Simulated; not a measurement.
## Collinear magnetic orders of Pa

Aim: find out whether Pa carries moments, and which collinear order costs least.

Method: LDA with U = 2 eV on Pa f; plane-wave spin-polarised DFT, collinear, default PAW files, self-consistent single point.

## (1) The starting structure

It takes space group I4/mmm (No. 139, tetragonal). Conventional cell: a = 3.925 Å, b = 3.925 Å, c = 3.238 Å, α = 90.00°, β = 90.00°, γ = 90.00°. Nearest to Pa lie 10 Pa at 3.21 to 3.24 Å.

## (2) Start 1: ferro +

The first start has every moment pointing the same way.

The input, input.yaml:

```yaml
crystal:
  lattice:
    - [-1.9625, 1.9625, 1.619]
    - [1.9625, -1.9625, 1.619]
    - [1.9625, 1.9625, -1.619]
  atoms:
    - { symbol: Pa, position: [0.0, 0.0, 0.0], spin: 1.0 }
magnetization:
  spin_polarized: true
kpoints:
  mp_grid: { grid: [14, 14, 14] }
hamiltonian:
  xc: lda
  hubbard: { sites: [{ species: Pa, l: f, u_eff: 2.0 }] }
scf:
  occupations: { method: fermi_dirac, width: 0.1 }
checkpoint:
  write: ground.run
  compress: false
  write_wavefunctions: false
  write_every: 100000
```

Run with:

```sh
$ dft run input.yaml --threads 4 --pin off --max-ram 8192MiB --backend cpu --events-out ev --progress --plain --runs-dir out
```

Numbers of over 12 decimals in the logs are rounded to 6 here.

Output:

```text
Pa: projections on atomic orbitals take those of the free atom [Xe 4f14 5d10] 5f2 6s2 6p6 6d1 7s2, of charge +0.00 (hamiltonian.pseudopotentials.projection_atoms); the dataset's partial waves leave at most 6.5e-5 of an orbital's norm unspanned inside its sphere
band count auto-derived: 16, from the close of a first SCF at 11 (N_el = 13.0; filled up to band 7; 11 by the electrons, moments and atoms)
Engine: dft, aarch64-unknown-linux-gnu
Pseudopotentials: kind: paw
Pseudopotential: Pa, paw, valence charge 13, recommended cutoff 420 eV (normal), Pa.paw
Functional definition: SPW92
  exchange = slater_x
  correlation = pw_c
Crystal: 1 atoms, lattice volume = 24.942 Å³
Basis set: ecut = 420 eV, 513 PW (Γ)
Bands: 11, of which v1, the nominal top of the filled ones, is band 7 counted from 1 (6 counted from 0)
Symmetry: 16 space group operations
Space group: I4/mmm (ITA 139), of the structure as read, at distance tolerance 2.9e-5 Å
Magnetic group: BNS 139.531 (UNI 1191), of the structure as read, at distance tolerance 2.9e-5 Å
k-points: 244 of 2744
Non-local potential: Pa, projectors of the file, l = 0: 3, l = 1: 2, l = 2: 2, l = 3: 3
PAW form: soft (Blöchl's): semilocal exchange-correlation on the pseudo side does not see the compensation charge
PAW frozen core: Pa, regenerated for the run's functional, and the local potential with it (the file was generated under x = pbe(κ = 0.804, μ = 0.219515), c = pbe(β = 0.066725))
PAW one-centre angular grid: Pa, 590 points (default); XC on 64 Gauss nodes
Initial density: superposition of atomic densities (chi_scale 0.1, normalization cell)
Starting moments: Σ|m| = 1 μB on 1 of 1 site
Initial wavefunctions: pseudopotential atomic-orbital guess
Functional: x = slater, c = lda
SCF iter   1: F=—  HF=-13278.072252 eV  |F-HF|=—  |Δ(HF+E_count)|=         —  Δρ=5.75e-2 (↑5.75e-2 ↓3.73e-2)  dr2=2.33e0  dr2_m=8.73e-2  M=0.349 μB ∫|m|=0.349 μB  β_m=0.30  ethr=3.10e-3  ⟨swp⟩=5.0  Hψ=27747  notcnv=0
preconditioner: auto → none  [metal: Δε(μ)=0.004 eV  Ē_g=12.791 eV  σ=0.100 eV  W_gap=0.01  n_scr=4 (ndim 8)  ℏωp=24.7 eV  f_vac=0.000  D(μ)=1.43/eV (n_scr^D=16)  sad-step TF]
SCF iter   2: F=—  HF=-13277.716839 eV  |F-HF|=—  |Δ(HF+E_count)|=   3.55e-1  Δρ=3.91e-2 (↑3.91e-2 ↓2.51e-2)  dr2=1.05e0  dr2_m=4.65e-2  M=0.308 μB ∫|m|=0.308 μB  β_m=0.30  ethr=3.10e-3  ⟨swp⟩=3.0  Hψ=13679  notcnv=0
SCF iter   3: F=—  HF=-13277.378272 eV  |F-HF|=—  |Δ(HF+E_count)|=   3.39e-1  Δρ=1.11e-2 (↑1.11e-2 ↓1.10e-2)  dr2=4.55e-2  dr2_m=1.50e-2  M=0.356 μB ∫|m|=0.356 μB  β_m=0.30  ethr=3.10e-3  ⟨swp⟩=3.9  Hψ=13563  notcnv=0
SCF iter   4: F=—  HF=-13277.414648 eV  |F-HF|=—  |Δ(HF+E_count)|=   3.64e-2  Δρ=8.23e-3 (↑8.23e-3 ↓7.56e-3)  dr2=3.86e-3  dr2_m=1.25e-2  M=0.285 μB ∫|m|=0.285 μB  β_m=0.30  ethr=3.50e-4  ⟨swp⟩=3.1  Hψ=12171  notcnv=0
SCF iter   5: F=—  HF=-13277.439135 eV  |F-HF|=—  |Δ(HF+E_count)|=   2.45e-2  Δρ=6.59e-3 (↑5.81e-3 ↓6.59e-3)  dr2=1.28e-3  dr2_m=8.50e-3  M=0.249 μB ∫|m|=0.249 μB  β_m=0.30  ethr=2.97e-5  ⟨swp⟩=2.3  Hψ=11055  notcnv=0
SCF iter   6: F=—  HF=-13277.446959 eV  |F-HF|=—  |Δ(HF+E_count)|=   7.82e-3  Δρ=5.73e-3 (↑5.73e-3 ↓5.45e-3)  dr2=1.19e-4  dr2_m=7.09e-3  M=0.207 μB ∫|m|=0.207 μB  β_m=0.30  ethr=9.81e-6  ⟨swp⟩=2.7  Hψ=9801  notcnv=0
SCF iter   7: F=—  HF=-13277.452307 eV  |F-HF|=—  |Δ(HF+E_count)|=   5.35e-3  Δρ=4.93e-3 (↑4.93e-3 ↓4.88e-3)  dr2=1.92e-5  dr2_m=5.49e-3  M=0.176 μB ∫|m|=0.176 μB  β_m=0.30  ethr=9.12e-7  ⟨swp⟩=2.5  Hψ=8684  notcnv=0
SCF iter   8: F=—  HF=-13277.455925 eV  |F-HF|=—  |Δ(HF+E_count)|=   3.62e-3  Δρ=4.43e-3 (↑4.43e-3 ↓4.25e-3)  dr2=2.24e-5  dr2_m=4.30e-3  M=0.148 μB ∫|m|=0.148 μB  β_m=0.30  ethr=1.48e-7  ⟨swp⟩=2.0  Hψ=9316  notcnv=0
SCF iter   9: F=—  HF=-13277.458344 eV  |F-HF|=—  |Δ(HF+E_count)|=   2.42e-3  Δρ=3.82e-3 (↑3.78e-3 ↓3.82e-3)  dr2=2.83e-6  dr2_m=3.29e-3  M=0.125 μB ∫|m|=0.125 μB  β_m=0.30  ethr=1.48e-7  ⟨swp⟩=2.4  Hψ=9386  notcnv=0
SCF iter  10: F=—  HF=-13277.459993 eV  |F-HF|=—  |Δ(HF+E_count)|=   1.65e-3  Δρ=3.34e-3 (↑3.34e-3 ↓3.30e-3)  dr2=1.12e-6  dr2_m=2.51e-3  M=0.106 μB ∫|m|=0.106 μB  β_m=0.30  ethr=2.18e-8  ⟨swp⟩=2.2  Hψ=9503  notcnv=0
[...]
spin-set hold released at iteration 10 (site moments contracting): the magnetisation degrees of freedom join the quasi-Newton model from the next iteration; the mixer history was flushed
[...]
SCF 1, on 11 bands, converged in 16 iterations: F = -13277.463782 eV; the run's SCF on all bands comes behind
  greatest PAW one-centre occupation: 0.987 electrons in one spin orbital (limit 2), on the Pa atom at site 0 (counted from 0), in its partial waves of l = 0
The result of the SCF on 11 bands, without forces or a stress, told ahead of the SCF on all bands, whose result is the run's:
SCF converged after 16 iterations
Magnetization: 0.0001 μB (6.5000 up, 6.5000 down)
Absolute magnetization: 0.0001 μB (∫|ρ↑−ρ↓|, with the PAW one-centre terms)
Spin contamination: 0.0000 ħ² per cell (⟨S²⟩ above its minimum at these occupations)
Per-site moments (μB) at R_I (Å): [(5.555108518284593e-5, 1.325401)]
Free energy (F): -13277.463782 eV
Harris-Foulkes:  -13277.463782 eV  (|F-HF|=8.73e-10)
Internal energy: -13277.401084 eV  (E = F + TS)
E sigma→0 (E₀):  -13277.432433 eV
Entropy (-TS):   -0.062698 eV (-62.698 meV/atom)
Fermi energy:    20.139430 eV
--- Per-component energies (eV) ---
  E_band       = 57.534575
  E_kinetic    = 252.102514
  E_local      = -283.376300  (includes V_loc(G=0)·N_el)
  E_nonlocal   = 188.795084
  E_hartree    = 91.002963
  E_xc         = -237.034847
  E_vxc        = -182.802716  (∫ρ·V_xc dr)
  E_hubbard    = 1.284160  (on-site DFT+U / exact-exchange correction)
  E_vhub       = 1.085823  (the Hubbard potential's part of the band-sum identity)
  E_paw        = -12089.345477  (= ΣΔE_a)
  E_vpaw       = -100.276639  (= ΣTr[D̂ρ^β])
  E_aug_tail   = 0.000004  (compensation charges beyond the density's cutoff)
  E_ewald      = -1201.101381
  E_core_change = 0.272197  (= ΣΔE_core)
  E_smearing   = -0.062698  (= −TS)
  E_closure    = -0.000000  (closes the sum)
  Σ components = -13277.463782   (vs F -13277.463782, Δ=0.00e0)
--- Band table (eV; the first three rows and the last of 488) ---
  k-point 0 ↑: bands = [... 3 lower, 3.4559, 15.1798, 19.6566, 19.8206, 19.8206, 20.8795, 22.0684, 22.0684]
  k-point 1 ↑: bands = [... 3 lower, 3.4127, 15.4714, 19.4680, 19.8112, 20.0823, 20.8841, 22.0386, 22.0631]
  k-point 2 ↑: bands = [... 3 lower, 3.2940, 16.1499, 19.3691, 19.7871, 20.4658, 20.8970, 22.0289, 22.0458]
  k-point 243 ↓: bands = [... 3 lower, 1.8105, 15.8587, 16.5249, 20.8090, 21.3242, 21.3242, 21.6911, 22.3127]
WARN, of that result alone: the starting moments were not kept: the SCF closed with an absolute magnetisation of 8.8e-5 μB, where they sum to 1 μB in size (1 site). That is at most 0.1 of that sum. Measured as dr2_m measures the in/out step, that magnetisation stands 1.8e-9 eV from none, at or under the dr2_threshold of 1.0e-7 eV: it is no larger than a step whose dr2_m would equal this threshold. The system may hold [...]
Bands: 16, of which v1, the nominal top of the filled ones, is band 7 counted from 1 (6 counted from 0)
Initial density: handed on by an earlier stage of this run
Starting moments: Σ|m| = 1 μB on 1 of 1 site; this step starts from the density that it was given
[...]
SCF iter   1: F=—  HF=-13277.463782 eV  |F-HF|=—  |Δ(HF+E_count)|=         —  Δρ=6.00e-6 (↑6.00e-6 ↓2.27e-6)  dr2=6.88e-9  dr2_m=2.95e-9  M=0.000 μB ∫|m|=0.000 μB  β_m=0.30  ethr=1.29e-8  ⟨swp⟩=3.4  Hψ=65242  notcnv=0
preconditioner: auto → none  [metal: Δε(μ)=0.013 eV  Ē_g=13.716 eV  σ=0.100 eV  W_gap=0.03  n_scr=4 (ndim 8)  ℏωp=24.7 eV  f_vac=0.000  D(μ)=1.85/eV (n_scr^D=16)]
iter 2 did not close the SCF: its close was put off for a magnetic moment that had not settled (scf_convergence_deferred on its scf_iter line)
SCF iter   2: F=-13277.463782 eV  HF=-13277.463782 eV  |F-HF|=2.86e-9  |Δ(HF+E_count)|=   5.14e-8  Δρ=3.95e-6 (↑3.95e-6 ↓2.31e-6)  dr2=1.25e-9  dr2_m=1.97e-9  M=0.000 μB ∫|m|=0.000 μB  β_m=0.54  ethr=5.30e-11  ⟨swp⟩=4.3  Hψ=22715  notcnv=0
iter 3 did not close the SCF: its close was put off for a magnetic moment that had not settled (scf_convergence_deferred on its scf_iter line)
SCF iter   3: F=-13277.463782 eV  HF=-13277.463782 eV  |F-HF|=3.84e-10  |Δ(HF+E_count)|=   3.96e-9  Δρ=1.80e-6 (↑1.80e-6 ↓1.34e-6)  dr2=3.90e-10  dr2_m=4.84e-10  M=0.000 μB ∫|m|=0.000 μB  β_m=0.64  ethr=9.61e-12  ⟨swp⟩=1.0  Hψ=19710  notcnv=0
iter 4 did not close the SCF: its close was put off for a magnetic moment that had not settled (scf_convergence_deferred on its scf_iter line)
SCF iter   4: F=-13277.463782 eV  HF=-13277.463782 eV  |F-HF|=1.35e-10  |Δ(HF+E_count)|=  9.28e-10  Δρ=8.91e-7 (↑4.57e-7 ↓8.91e-7)  dr2=2.39e-10  dr2_m=6.75e-11  M=0.000 μB ∫|m|=0.000 μB  β_m=0.60  ethr=3.00e-12  ⟨swp⟩=1.0  Hψ=20836  notcnv=0
iter 5 did not close the SCF: its close was put off for a magnetic moment that had not settled (scf_convergence_deferred on its scf_iter line)
SCF iter   5: F=-13277.463782 eV  HF=-13277.463782 eV  |F-HF|=2.18e-11  |Δ(HF+E_count)|=  3.64e-12  Δρ=3.27e-7 (↑3.07e-7 ↓3.27e-7)  dr2=1.31e-12  dr2_m=2.19e-11  M=0.000 μB ∫|m|=0.000 μB  β_m=0.80  ethr=1.84e-12  ⟨swp⟩=1.0  Hψ=20530  notcnv=0
SCF iter   6: F=-13277.463782 eV  HF=-13277.463782 eV  |F-HF|=7.28e-12  |Δ(HF+E_count)|=  2.36e-11  Δρ=4.49e-8 (↑4.49e-8 ↓2.71e-8)  dr2=1.63e-13  dr2_m=2.68e-13  M=0.000 μB ∫|m|=0.000 μB  ethr=1.00e-12  ⟨swp⟩=1.0  Hψ=17568  notcnv=0
SCF 2 converged in 6 iterations: F = -13277.463782 eV  dr2 = 1.63e-13
WARN: the starting moments were not kept: the SCF closed with an absolute magnetisation of 5.6e-7 μB, where they sum to 1 μB in size (1 site). That is at most 0.1 of that sum. Measured as dr2_m measures the in/out step, that magnetisation stands 1.3e-13 eV from none, at or under the dr2_threshold of 1.0e-7 eV: it is no larger than a step whose dr2_m would equal this threshold. The system may hold no moment; this SCF  [...]
SCF converged after 22 iterations (16 of them on 11 bands)
Magnetization: 0.0000 μB (6.5000 up, 6.5000 down)
Absolute magnetization: 0.0000 μB (∫|ρ↑−ρ↓|, with the PAW one-centre terms)
Spin contamination: 0.0000 ħ² per cell (⟨S²⟩ above its minimum at these occupations)
Per-site moments (μB) at R_I (Å): [(4.838047151701701e-7, 1.325401)]
Free energy (F): -13277.463782 eV
Harris-Foulkes:  -13277.463782 eV  (|F-HF|=7.28e-12)
Internal energy: -13277.401081 eV  (E = F + TS)
E sigma→0 (E₀):  -13277.432432 eV
Entropy (-TS):   -0.062701 eV (-62.701 meV/atom)
Fermi energy:    20.139403 eV
--- Per-component energies (eV) ---
  E_band       = 57.534344
  E_kinetic    = 252.102701
  E_local      = -283.377421  (includes V_loc(G=0)·N_el)
  E_nonlocal   = 188.795867
  E_hartree    = 91.003450
  E_xc         = -237.034815
  E_vxc        = -182.802659  (∫ρ·V_xc dr)
  E_hubbard    = 1.284173  (on-site DFT+U / exact-exchange correction)
  E_vhub       = 1.085857  (the Hubbard potential's part of the band-sum identity)
  E_paw        = -12089.345857  (= ΣΔE_a)
  E_vpaw       = -100.276912  (= ΣTr[D̂ρ^β])
  E_aug_tail   = 0.000004  (compensation charges beyond the density's cutoff)
  E_ewald      = -1201.101381
  E_core_change = 0.272197  (= ΣΔE_core)
  E_smearing   = -0.062701  (= −TS)
  E_closure    = 0.000000  (closes the sum)
  Σ components = -13277.463782   (vs F -13277.463782, Δ=0.00e0)
--- Band table (eV; the first three rows and the last of 488) ---
  k-point 0 ↑: bands = [... 3 lower, 3.4559, 15.1799, 19.6567, 19.8206, 19.8206, 20.8795, 22.0684, 22.0684, ... 5 higher]
  k-point 1 ↑: bands = [... 3 lower, 3.4127, 15.4714, 19.4680, 19.8112, 20.0823, 20.8842, 22.0386, 22.0631, ... 5 higher]
  k-point 2 ↑: bands = [... 3 lower, 3.2940, 16.1499, 19.3691, 19.7871, 20.4659, 20.8970, 22.0289, 22.0458, ... 5 higher]
  k-point 243 ↓: bands = [... 3 lower, 1.8105, 15.8586, 16.5249, 20.8089, 21.3241, 21.3241, 21.6911, 22.3126, ... 5 higher]
Occupation matrices written to <dir>
```

Wall time 9.9 s (4 threads of Arm Neoverse V1, shared host); peak memory 0.52 GiB.

The site moment vanishes on all atoms.

The run ends non-magnetic by the rule used here (no moment over 0.15 μB; the largest is 0.000).

## (3) Start 2: antiferro q=(0,0,1/2) +−

Wavevectors q are in fractions of the reciprocal vectors of the first cell as typed.

Opposed moments come next; the k mesh has the same density, so that energies compare.

The cell is doubled to 2 atoms to hold this order.

input.yaml, the sections that differ from step 2:

```yaml
crystal:
  lattice:
    - [-1.9625, 1.9625, 1.619]
    - [1.9625, -1.9625, 1.619]
    - [3.925, 3.925, -3.238]
  atoms:
    - { symbol: Pa, position: [0.0, 0.0, 0.0], spin: 1.0 }
    - { symbol: Pa, position: [0.0, 0.0, 0.5], spin: -1.0 }
kpoints:
  mp_grid: { grid: [14, 14, 7] }
# magnetization, hamiltonian, scf, checkpoint: as in step 2
```

Output:

```text
[...]
Crystal: 2 atoms, lattice volume = 49.883 Å³
Basis set: ecut = 420 eV, 991 PW (Γ)
Bands: 18, of which v1, the nominal top of the filled ones, is band 13 counted from 1 (12 counted from 0)
Symmetry: 8 space group operations
[...]
k-points: 228 of 1372
[...]
Starting moments: Σ|m| = 2 μB on 2 of 2 sites
Starting magnetic order: antiferromagnet; a translation exchanges its spin sublattices: spin-degenerate at every k-point
[...]
the translation (0, 0, 0.5) carries every atom to within crystal.symmetry.tolerance of an atom of its element with the starting moment reversed, but both spin channels are solved: the dense FFT box has an odd point count along it
SCF iter   1: F=—  HF=-26556.166329 eV  |F-HF|=—  |Δ(HF+E_count)|=         —  Δρ=4.85e-2 (↑4.85e-2 ↓4.85e-2)  dr2=4.68e0  dr2_m=1.70e-1  M=0.000 μB ∫|m|=0.560 μB  β_m=0.30  ethr=3.10e-3  ⟨swp⟩=4.5  Hψ=37573  notcnv=0
[...]
spin=Collinear: Kerker preconditioning applied to the charge; magnetization (m = ρ↑ − ρ↓) channel mixes plain (no charge-response kernel on spin).
SCF iter   2: F=—  HF=-26555.447672 eV  |F-HF|=—  |Δ(HF+E_count)|=   7.19e-1  Δρ=3.27e-2 (↑3.27e-2 ↓3.27e-2)  dr2=2.11e0  dr2_m=8.85e-2  M=0.000 μB ∫|m|=0.505 μB  β_m=0.30  ethr=3.10e-3  ⟨swp⟩=3.9  Hψ=20849  notcnv=0
[...]
SCF iter  16: F=-26554.927564 eV  HF=-26554.927564 eV  |F-HF|=2.35e-8  |Δ(HF+E_count)|=   1.51e-8  Δρ=3.74e-6 (↑3.74e-6 ↓2.42e-6)  dr2=2.90e-8  dr2_m=1.48e-9  M=-0.000 μB ∫|m|=0.000 μB  ethr=3.85e-10  ⟨swp⟩=4.8  Hψ=35743  notcnv=0
SCF 1, on 18 bands, converged in 16 iterations: F = -26554.927564 eV; the run's SCF on all bands comes behind
[...]
SCF converged after 16 iterations
Magnetization: -0.0000 μB (13.0000 up, 13.0000 down)
Absolute magnetization: 0.0001 μB (∫|ρ↑−ρ↓|, with the PAW one-centre terms)
[...]
Per-site moments (μB) at R_I (Å): [(3.334320941553529e-5, 1.325401), (-3.3495676204735134e-5, 1.325401)]
Free energy (F): -26554.927564 eV
[...]
Internal energy: -26554.802167 eV  (E = F + TS)
E sigma→0 (E₀):  -26554.864866 eV
Entropy (-TS):   -0.125398 eV (-62.699 meV/atom)
Fermi energy:    20.139423 eV
[...]
--- Band table (eV; the first three rows and the last of 456) ---
  k-point 0 ↑: bands = [... 9 lower, 16.7638, 19.6567, 19.7230, 19.8206, 19.8206, 20.5511, 20.8795, 20.9629, ... 1 higher]
  k-point 1 ↑: bands = [... 9 lower, 16.7972, 19.4681, 19.7227, 19.8112, 20.0824, 20.5121, 20.8842, 20.9596, ... 1 higher]
  k-point 2 ↑: bands = [... 9 lower, 16.8763, 19.3691, 19.7251, 19.7871, 20.3640, 20.4659, 20.8970, 20.9497, ... 1 higher]
  k-point 227 ↓: bands = [... 9 lower, 17.4611, 17.5711, 18.6724, 19.8261, 20.4924, 20.9121, 20.9620, 21.5493, ... 1 higher]
[...]
Bands: 31, of which v1, the nominal top of the filled ones, is band 13 counted from 1 (12 counted from 0)
[...]
Starting moments: Σ|m| = 2 μB on 2 of 2 sites; this step starts from the density that it was given
[...]
SCF iter   5: F=-26554.927565 eV  HF=-26554.927565 eV  |F-HF|=1.09e-11  |Δ(HF+E_count)|=  1.38e-10  Δρ=1.43e-7 (↑1.43e-7 ↓1.34e-7)  dr2=1.18e-11  dr2_m=6.18e-12  M=-0.000 μB ∫|m|=0.000 μB  ethr=1.00e-12  ⟨swp⟩=1.0  Hψ=31099  notcnv=0
SCF 2 converged in 5 iterations: F = -26554.927565 eV  dr2 = 1.18e-11
[...]
SCF converged after 21 iterations (16 of them on 18 bands)
Magnetization: -0.0000 μB (13.0000 up, 13.0000 down)
Absolute magnetization: 0.0000 μB (∫|ρ↑−ρ↓|, with the PAW one-centre terms)
[...]
Per-site moments (μB) at R_I (Å): [(2.422983263385732e-6, 1.325401), (-2.4488481630396327e-6, 1.325401)]
Free energy (F): -26554.927565 eV
[...]
Internal energy: -26554.802163 eV  (E = F + TS)
E sigma→0 (E₀):  -26554.864864 eV
Entropy (-TS):   -0.125402 eV (-62.701 meV/atom)
Fermi energy:    20.139403 eV
[...]
--- Band table (eV; the first three rows and the last of 456) ---
  k-point 0 ↑: bands = [... 9 lower, 16.7638, 19.6567, 19.7229, 19.8206, 19.8206, 20.5511, 20.8795, 20.9629, ... 14 higher]
  k-point 1 ↑: bands = [... 9 lower, 16.7972, 19.4680, 19.7227, 19.8112, 20.0823, 20.5121, 20.8842, 20.9596, ... 14 higher]
  k-point 2 ↑: bands = [... 9 lower, 16.8763, 19.3691, 19.7251, 19.7871, 20.3640, 20.4659, 20.8970, 20.9497, ... 14 higher]
  k-point 227 ↓: bands = [... 9 lower, 17.4611, 17.5711, 18.6724, 19.8261, 20.4924, 20.9121, 20.9620, 21.5493, ... 14 higher]
Occupation matrices written to <dir>
```

The job ended after 26 s (4 threads; peak memory 0.96 GiB; 98 s of CPU time).

The site moment vanishes on all atoms.

The run ends non-magnetic by the rule used here (no moment over 0.15 μB; the largest is 0.000).

## (4) What came out

- lowest state found: non-magnetic
- starts that kept a moment: 0 of 2

**Reading.** None of the 2 starts keeps a moment, so these runs find no magnetism at this level; orders in larger cells may still exist. The runs' energies spread over under 0.001 meV an atom.

**Limits.** Only free energies at a smearing of 0.1 eV are compared; with states at the Fermi level the differences shift at zero width. Only 1 distinct collinear end states were compared; further patterns, canted and longer-period orders are not in the ranking. The cell is a database entry; whether it is the phase that this substance takes at low temperature was not checked, so the results belong to this structure alone.

[Logs and program files are shortened in this print: banners, set-up blocks, solver, clock and traceback lines can be left out without a mark of their own.]

[Logs are printed without paths, hosts, clocks, repeated set-up lines and the standing remarks that a program may print on its own settings, such as how far it seeks lower states.]

[Hosts, paths, dates, database ids (printed as entryN), source tags and the programs' standing remarks are cut or masked in the printed files.]

[Where a cell is said to come from a database of computed structures, the database is the Materials Project.]
